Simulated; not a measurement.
## NMR shift of metallic TiCd from a Zeeman field

Aim: the contact shift that conduction electrons give to the nuclei of TiCd, and how far it is converged.

Calculated with an electronic-structure code; DFT, PBE, plane-wave PAW, default files (PAW set soft_2), collinear spin, scalar-relativistic.

**1. Set-up**

The structure is tetragonal, space group P4/nmm (No. 129). The conventional cell has a = 2.904 Å, b = 2.904 Å, c = 8.954 Å, α = 90.00°, β = 90.00°, γ = 90.00°. Nearest to Cd lie 8 Cd at 2.90 to 3.10 Å and 4 Ti at 3.12 Å. Ti has 8 Ti at 2.82 to 2.90 Å and 4 Cd at 3.12 Å nearest. Farther neighbours are not listed.

The cell is an entry of the Crystallography Open Database; it need not be the form that is stable at ambient conditions.

**2. Applying a field to the spins**

A field acting on the spins alone polarises the electrons at the Fermi level, and through exchange the cores. The spin density that this leaves at a nucleus gives the contact field (2μ₀/3) μB ρ_s, and its ratio to B is the isotropic contact shift K; the spin-dipolar anisotropy is not included. The field, 400 T, is far above laboratory fields so that the moment stands clear of numerical noise; it splits the spins by 46 meV, against a smearing of 100 meV. The net moment comes from states near the Fermi level, so the mesh must be dense.

Input file input.yaml:

```yaml
crystal:
  lattice:
    - [2.904, 0.0, 0.0]
    - [0.0, 2.904, 0.0]
    - [0.0, 0.0, 8.954]
  atoms:
    - { symbol: Cd, position: [0.5, 0.0, 0.87] }
    - { symbol: Cd, position: [0.0, 0.5, 0.13] }
    - { symbol: Ti, position: [0.5, 0.0, 0.392] }
    - { symbol: Ti, position: [0.0, 0.5, 0.608] }
kpoints:
  mp_grid: { grid: [15, 15, 5] }
scf:
  lower_state_search: "off"
  occupations: { method: fermi_dirac, width: 0.1 }
  convergence: { dr2_threshold: 1.0e-10 }
hamiltonian:
  xc: pbe
output:
  efg: { contact_densities: true, quadrupole_moments_barn: { Ti: 0.302 } }
  forces: false
  dos: { de: 0.02 }
  write_density: true
  write_potential: true
  elf: true
  volumetric_format: npy
magnetization:
  spin_polarized: true
  magnetic_field: 400
```

On the command line:

```
$ dft run input.yaml --threads 4 --pin off --max-ram 8192MiB --backend cpu --events-out ev --progress --plain --runs-dir out
```

Numbers of over 12 decimals in the logs are rounded to 6 here.

What it wrote:

```text
[a pick of lines, long numbers rounded; other set-up, energy and force rows are left out]
Functional definition: PBE
Basis set: ecut = 420 eV, 1465 PW (Γ)
Symmetry: 16 space group operations
k-points: 108 of 1125
SCF iter   1: F=—  HF=-21517.334534 eV  |F-HF|=—  |Δ(HF+E_count)|=         —  Δρ=5.86e-2 (↑5.86e-2 ↓5.57e-2)  dr2=9.98e1  dr2_m=4.14e-3  M=0.152 μB ∫|m|=0.152 μB  β_m=1.00  ethr=3.10e-3  ⟨swp⟩=4.5  Hψ=26092  notcnv=0
preconditioner: auto → Kerker (q_TF=auto, 2.654 Å⁻¹)  [metal: Δε(μ)=0.004 eV  Ē_g=4.859 eV  σ=0.100 eV  W_gap=0.01  n_scr=26 (ndim 8)  ℏωp=24.2 eV  f_vac=0.000  D(μ)=6.55/eV (n_scr^D=74)]
SCF iter   2: F=—  HF=-21513.308017 eV  |F-HF|=—  |Δ(HF+E_count)|=    4.03e0  Δρ=3.35e-2 (↑3.35e-2 ↓3.28e-2)  dr2=4.89e1  dr2_m=5.04e-4  M=0.203 μB ∫|m|=0.203 μB  β_m=1.00  ethr=3.10e-3  ⟨swp⟩=2.6  Hψ=15345  notcnv=0
SCF iter   3: F=—  HF=-21509.640273 eV  |F-HF|=—  |Δ(HF+E_count)|=    3.67e0  Δρ=2.28e-2 (↑2.28e-2 ↓2.17e-2)  dr2=6.56e0  dr2_m=8.98e-4  M=0.140 μB ∫|m|=0.140 μB  β_m=0.30  ethr=3.10e-3  ⟨swp⟩=2.9  Hψ=15658  notcnv=0
SCF iter   4: F=—  HF=-21503.620079 eV  |F-HF|=—  |Δ(HF+E_count)|=    6.02e0  Δρ=8.96e-2 (↑8.96e-2 ↓6.76e-2)  dr2=1.41e0  dr2_m=4.18e0  M=6.075 μB ∫|m|=6.075 μB  ethr=3.10e-3  ⟨swp⟩=2.9  Hψ=17879  notcnv=0
SCF iter   5: F=—  HF=-21507.183196 eV  |F-HF|=—  |Δ(HF+E_count)|=         —  Δρ=4.25e-2 (↑3.75e-2 ↓4.25e-2)  dr2=2.80e-1  dr2_m=1.07e0  M=2.823 μB ∫|m|=2.862 μB  β_m=0.30  ethr=2.20e-3  ⟨swp⟩=2.1  Hψ=11650  notcnv=0  defer=112
SCF iter   6: F=—  HF=-21507.512124 eV  |F-HF|=—  |Δ(HF+E_count)|=   3.29e-1  Δρ=3.74e-2 (↑3.74e-2 ↓3.65e-2)  dr2=1.35e-1  dr2_m=9.30e-1  M=2.197 μB ∫|m|=2.231 μB  β_m=0.30  ethr=4.38e-4  ⟨swp⟩=2.2  Hψ=10509  notcnv=0  defer=22
SCF iter   7: F=—  HF=-21507.789212 eV  |F-HF|=—  |Δ(HF+E_count)|=   2.77e-1  Δρ=3.44e-2 (↑3.44e-2 ↓3.20e-2)  dr2=7.51e-2  dr2_m=7.57e-1  M=1.680 μB ∫|m|=1.712 μB  β_m=0.30  ethr=2.10e-4  ⟨swp⟩=2.1  Hψ=9797  notcnv=0  defer=20
SCF iter   8: F=—  HF=-21508.012282 eV  |F-HF|=—  |Δ(HF+E_count)|=   2.23e-1  Δρ=2.91e-2 (↑2.91e-2 ↓2.82e-2)  dr2=4.83e-2  dr2_m=5.66e-1  M=1.293 μB ∫|m|=1.324 μB  β_m=0.30  ethr=1.17e-4  ⟨swp⟩=2.0  Hψ=10022  notcnv=0  defer=8
SCF iter   9: F=—  HF=-21508.179487 eV  |F-HF|=—  |Δ(HF+E_count)|=   1.67e-1  Δρ=2.45e-2 (↑2.26e-2 ↓2.45e-2)  dr2=9.90e-3  dr2_m=3.85e-1  M=1.029 μB ∫|m|=1.057 μB  β_m=0.30  ethr=7.55e-5  ⟨swp⟩=2.2  Hψ=14890  notcnv=0  defer=2
SCF iter  10: F=—  HF=-21508.295532 eV  |F-HF|=—  |Δ(HF+E_count)|=   1.16e-1  Δρ=1.98e-2 (↑1.98e-2 ↓1.95e-2)  dr2=1.56e-3  dr2_m=2.67e-1  M=0.812 μB ∫|m|=0.838 μB  β_m=0.30  ethr=1.55e-5  ⟨swp⟩=2.0  Hψ=10156  notcnv=0  defer=1
[...]
SCF iter  14: F=—  HF=-21508.520872 eV  |F-HF|=—  |Δ(HF+E_count)|=   6.02e-2  Δρ=2.77e-3 (↑1.69e-3 ↓2.77e-3)  dr2=1.71e-3  dr2_m=3.21e-3  M=0.181 μB ∫|m|=0.185 μB  β_m=0.65  ethr=6.94e-7  ⟨swp⟩=3.0  Hψ=15726  notcnv=0
SCF iter  15: F=—  HF=-21508.523823 eV  |F-HF|=—  |Δ(HF+E_count)|=   2.95e-3  Δρ=4.70e-4 (↑4.70e-4 ↓3.86e-4)  dr2=1.20e-4  dr2_m=1.16e-4  M=0.100 μB ∫|m|=0.103 μB  β_m=0.82  ethr=6.94e-7  ⟨swp⟩=2.3  Hψ=15131  notcnv=0
SCF iter  16: F=—  HF=-21508.524231 eV  |F-HF|=—  |Δ(HF+E_count)|=   4.09e-4  Δρ=2.19e-4 (↑2.19e-4 ↓1.23e-4)  dr2=5.25e-5  dr2_m=1.84e-5  M=0.092 μB ∫|m|=0.093 μB  β_m=0.91  ethr=1.88e-7  ⟨swp⟩=2.0  Hψ=14153  notcnv=0
SCF iter  17: F=—  HF=-21508.524284 eV  |F-HF|=—  |Δ(HF+E_count)|=   5.27e-5  Δρ=4.88e-5 (↑4.88e-5 ↓3.71e-5)  dr2=7.61e-6  dr2_m=8.32e-7  M=0.086 μB ∫|m|=0.086 μB  β_m=0.96  ethr=8.20e-8  ⟨swp⟩=2.1  Hψ=13560  notcnv=0
SCF iter  18: F=—  HF=-21508.524291 eV  |F-HF|=—  |Δ(HF+E_count)|=   6.86e-6  Δρ=1.63e-5 (↑1.15e-5 ↓1.63e-5)  dr2=6.20e-7  dr2_m=4.09e-8  M=0.085 μB ∫|m|=0.085 μB  β_m=0.90  ethr=1.19e-8  ⟨swp⟩=2.7  Hψ=14907  notcnv=0
SCF iter  19: F=—  HF=-21508.524288 eV  |F-HF|=—  |Δ(HF+E_count)|=   3.36e-6  Δρ=3.54e-6 (↑3.54e-6 ↓2.81e-6)  dr2=5.97e-8  dr2_m=3.61e-9  M=0.085 μB ∫|m|=0.085 μB  β_m=0.94  ethr=9.68e-10  ⟨swp⟩=2.2  Hψ=14856  notcnv=0
SCF iter  20: F=—  HF=-21508.524288 eV  |F-HF|=—  |Δ(HF+E_count)|=   2.41e-9  Δρ=8.03e-7 (↑7.79e-7 ↓8.03e-7)  dr2=6.62e-9  dr2_m=1.98e-10  M=0.085 μB ∫|m|=0.085 μB  β_m=0.97  ethr=9.33e-11  ⟨swp⟩=2.3  Hψ=11241  notcnv=0
SCF iter  21: F=—  HF=-21508.524288 eV  |F-HF|=—  |Δ(HF+E_count)|=  1.75e-10  Δρ=4.12e-7 (↑4.12e-7 ↓3.54e-7)  dr2=5.92e-10  dr2_m=6.30e-11  M=0.085 μB ∫|m|=0.085 μB  β_m=0.98  ethr=1.03e-11  ⟨swp⟩=2.0  Hψ=9464  notcnv=0
SCF iter  22: F=-21508.524288 eV  HF=-21508.524288 eV  |F-HF|=9.46e-11  |Δ(HF+E_count)|=  1.75e-10  Δρ=1.61e-7 (↑1.43e-7 ↓1.61e-7)  dr2=9.82e-11  dr2_m=2.74e-12  M=0.085 μB ∫|m|=0.085 μB  β_m=0.90  ethr=1.00e-12  ⟨swp⟩=1.7  Hψ=25036  notcnv=0
SCF iter  23: F=-21508.524288 eV  HF=-21508.524288 eV  |F-HF|=7.28e-12  |Δ(HF+E_count)|=  7.28e-12  Δρ=3.27e-8 (↑3.17e-8 ↓3.27e-8)  dr2=2.74e-12  dr2_m=3.42e-13  M=0.085 μB ∫|m|=0.085 μB  ethr=1.00e-12  ⟨swp⟩=1.0  Hψ=17719  notcnv=0
SCF converged after 23 iterations
Magnetization: 0.0854 μB (32.0427 up, 31.9573 down)
Absolute magnetization: 0.0854 μB (∫|ρ↑−ρ↓|, with the PAW one-centre terms)
Per-site moments (μB) at R_I (Å): [(0.00263042, 1.1979), (0.00263042, 1.1979), (0.028875, 1.163602), (0.028875, 1.163602)]
Free energy (F): -21508.524288 eV
Fermi energy:    14.593545 eV
--- PAW observables at the nuclei: V_zz in 10²¹ V/m², potentials from the cell's mean, atoms counted from 1 ---
  atom   1  Cd V_zz =    -4.412440   η = 0.0000   by run symmetry: allowed
            electrostatic potential = -7710.129789 V   contact ρ = 1035947.292161 e/Å³   contact ρ_s (e/Å³): all electrons +0.043439, valence +0.043441
  atom   2  Cd V_zz =    -4.412440   η = 0.0000   by run symmetry: allowed
            electrostatic potential = -7710.129789 V   contact ρ = 1035947.292161 e/Å³   contact ρ_s (e/Å³): all electrons +0.043439, valence +0.043441
  atom   3  Ti V_zz =    -0.145531   η = 0.0000   by run symmetry: allowed   C_q = -1.0627 MHz
            electrostatic potential = -2532.639610 V   contact ρ = 56789.736936 e/Å³   contact ρ_s (e/Å³): all electrons -0.012846, valence +0.037842
  atom   4  Ti V_zz =    -0.145531   η = 0.0000   by run symmetry: allowed   C_q = -1.0627 MHz
            electrostatic potential = -2532.639610 V   contact ρ = 56789.736936 e/Å³   contact ρ_s (e/Å³): all electrons -0.012846, valence +0.037842
--- Band table (eV; the first three rows and the last of 216) ---
  k-point 0 ↑: bands = ["-88.3921", "-88.3900", "-49.4252", "-49.4252", "-49.4220", "-49.4185", "-49.4185", "-49.4000", "-42.3739", "-42.2615", "-18.7518", "-18.4758", "-18.4758", "-18.3817", "-18.3126", "-18.3126", "4.6178", "4.8953", "4.8955", "5.3655", "5.8051", "5.8051", "6.1224", "6.2421", "6.2658", "6.2658", "6.3649", "8.7503", "9.6683", "12.6127", "13.0617", "14.2336", "14.6006", "15.7330", "15.7330", "16.6328", "16.9863", "17.3166", "17.3166"]
  k-point 1 ↑: bands = ["-88.3921", "-88.3900", "-49.4252", "-49.4252", "-49.4220", "-49.4185", "-49.4185", "-49.4000", "-42.3739", "-42.2615", "-18.7518", "-18.4758", "-18.4758", "-18.3817", "-18.3126", "-18.3126", "4.6179", "4.8955", "4.8959", "5.3652", "5.8051", "5.8051", "6.1566", "6.2421", "6.2657", "6.2657", "6.3649", "8.4115", "10.1764", "12.4767", "13.0620", "14.0097", "14.6002", "15.7364", "15.7364", "16.5880", "16.9863", "17.3088", "17.3088"]
  k-point 2 ↑: bands = ["-88.3921", "-88.3900", "-49.4252", "-49.4252", "-49.4221", "-49.4185", "-49.4185", "-49.4000", "-42.3739", "-42.2615", "-18.7518", "-18.4758", "-18.4758", "-18.3817", "-18.3126", "-18.3126", "4.6180", "4.8954", "4.8968", "5.3646", "5.8052", "5.8052", "6.2186", "6.2421", "6.2656", "6.2656", "6.3649", "8.0703", "11.0036", "12.0017", "13.0625", "13.7141", "14.5996", "15.7420", "15.7420", "16.5439", "16.9864", "17.2963", "17.2963"]
  k-point 107 ↓: bands = ["-88.3380", "-88.3380", "-49.4245", "-49.4244", "-49.4147", "-49.4146", "-49.3564", "-49.3561", "-42.1648", "-42.1635", "-18.7625", "-18.7618", "-18.5078", "-18.4984", "-18.4174", "-18.4081", "4.8913", "4.8919", "5.0566", "5.0579", "5.8799", "5.8890", "6.1946", "6.1950", "6.7567", "6.7653", "12.4947", "12.5210", "13.3960", "13.4298", "14.1742", "14.4983", "16.5983", "16.6763", "16.7739", "16.9130", "17.5692", "17.7714", "18.1770"]
```

It took 21 s on 4 threads of Arm Neoverse V1, shared host; peak memory 0.73 GiB; 79 s of CPU time.

The moment is 0.0854 μB a cell, a spin susceptibility of 29.8 × 10⁻⁶ emu per mole of atoms. With 7.769 T for 1 e/Å³:

| site | nucleus | contact shift (ppm) | from valence states | rest (mostly cores) |
| --- | --- | --- | --- | --- |
| Cd | 113Cd | 844 | 844 | 0.0 |
| Ti | 47Ti | -250 | 735 | -985 |

The split depends on the files: semicore shells that they treat as valence count in the first part.

Spin density in the ac plane at fractional y = 0.000, with atoms of Cd and Ti within 0.2 Å of it.

Ten even steps from '_' (0.00 × 1e-2 e/Å³) to '@' (2.22 × 1e-2 e/Å³), each cell a mean:
```
______________________________
______________________________
______________________________
______________________________
______________________________
______________________________
______________________________
______________________________
..____________________________
______________________________
______________________________
______________....____________
__________..::----::..________
______..::==++####++==::..____
......::==**##@@@@##**==::....
____....::::==****==::::....__
____________..::::..__________
______________________________
______________________________
______________________________
______________________________
______________________________
______________________________
______________________________
```
Columns run along a (2.9 Å), rows up along c (9.0 Å). Atoms in or near the plane, at fractional coordinates: Cd at (0.50, 0.87), Ti at (0.50, 0.39).

**3. Is the response linear?**

The shift is a ratio that holds only while the moment grows in step with the field, so the field is doubled.

input.yaml, as its differences from that of step 2:

```diff
@@ -21,9 +21,4 @@
   forces: false
-  dos: { de: 0.02 }
-  write_density: true
-  write_potential: true
-  elf: true
-  volumetric_format: npy
 magnetization:
   spin_polarized: true
-  magnetic_field: 400
+  magnetic_field: 800
```

What it wrote:

```text
[a pick of lines, long numbers rounded; other set-up, energy and force rows are left out]
[...]
Basis set: ecut = 420 eV, 1465 PW (Γ)
Symmetry: 16 space group operations
k-points: 108 of 1125
[...]
SCF converged after 22 iterations
Magnetization: 0.1702 μB (32.0851 up, 31.9149 down)
Absolute magnetization: 0.1702 μB (∫|ρ↑−ρ↓|, with the PAW one-centre terms)
Per-site moments (μB) at R_I (Å): [(0.00531365, 1.1979), (0.00531365, 1.1979), (0.057361, 1.163602), (0.057361, 1.163602)]
Free energy (F): -21508.527248 eV
Fermi energy:    14.591523 eV
[...]
atom   1  Cd V_zz =    -4.376472   η = 0.0000   by run symmetry: allowed
[...]
atom   2  Cd V_zz =    -4.376472   η = 0.0000   by run symmetry: allowed
[...]
atom   3  Ti V_zz =    -0.119422   η = 0.0000   by run symmetry: allowed   C_q = -0.8721 MHz
[...]
atom   4  Ti V_zz =    -0.119422   η = 0.0000   by run symmetry: allowed   C_q = -0.8721 MHz
[...]
```

Wall time 18 s (4 threads); peak memory 0.71 GiB.

The moment goes from 0.0854 to 0.170 μB, a factor of 1.99, and the shift of Cd from 844 to 829 ppm. The response is linear on all sites, to 3 % of the larger of shift and valence part or 3 ppm; the largest move is -15 ppm, on Cd.

**4. How settled the numbers are**

Each row names what differs in the settings from the first run, the PAW files staying the same unless named (PBE, default files (PAW set soft_2), mesh 15×15×5, fermi dirac smearing of 0.1 eV, cutoff 420 eV, 400 T). Shifts in ppm; times on 4 threads of Arm Neoverse V1, shared host.

| run | time | χ_s (10⁻⁶ emu/mol) | Cd | Ti |
| --- | --- | --- | --- | --- |
| first run | 21 s | 29.8 | 844 | -250 |
| fermi dirac 0.025 eV | 19 s | 19.9 | 859 | -209 |
| 100 T | 18 s | 29.8 | 849 | -252 |
| volume × 1.040 | 19 s | 33.2 | 860 | -303 |

**5. Results**

```
113Cd contact shift : 844 ppm
47Ti contact shift  : -250 ppm
spin susceptibility : 29.8 × 10⁻⁶ emu per mole of atoms
```

**Reading.** The spin part of the Knight shift is 844 ppm on Cd and -250 ppm on Ti in the first run. For its size, with shifts under 60 ppm counted as 60, Ti moves most with the settings. No row of the table has a finer mesh on this cell, so the value may still hold a sampling error. Narrowing the smearing to 0.025 eV on the same mesh changes the shift of Ti by +41 ppm; a narrower smearing also needs a finer mesh, so this mixes a real change with noise. Over the rows of this table on the first cell the shift spans 844 to 859 ppm on Cd and -252 to -209 ppm on Ti. On Ti the cores give a negative part that outweighs the valence part, as is usual where d states carry the induced moment. 1 further run of this session (failed, refused or on trial settings) is not shown. The orbital shift is left out; on d- and f-block metals such as Ti it can be large.

[Logs are printed without paths, hosts, clocks, repeated set-up lines and the standing remarks that a program may print on its own settings, such as how far it seeks lower states.]

[Hosts, paths, dates, database ids (printed as entryN), source tags and the programs' standing remarks are cut or masked in the printed files.]
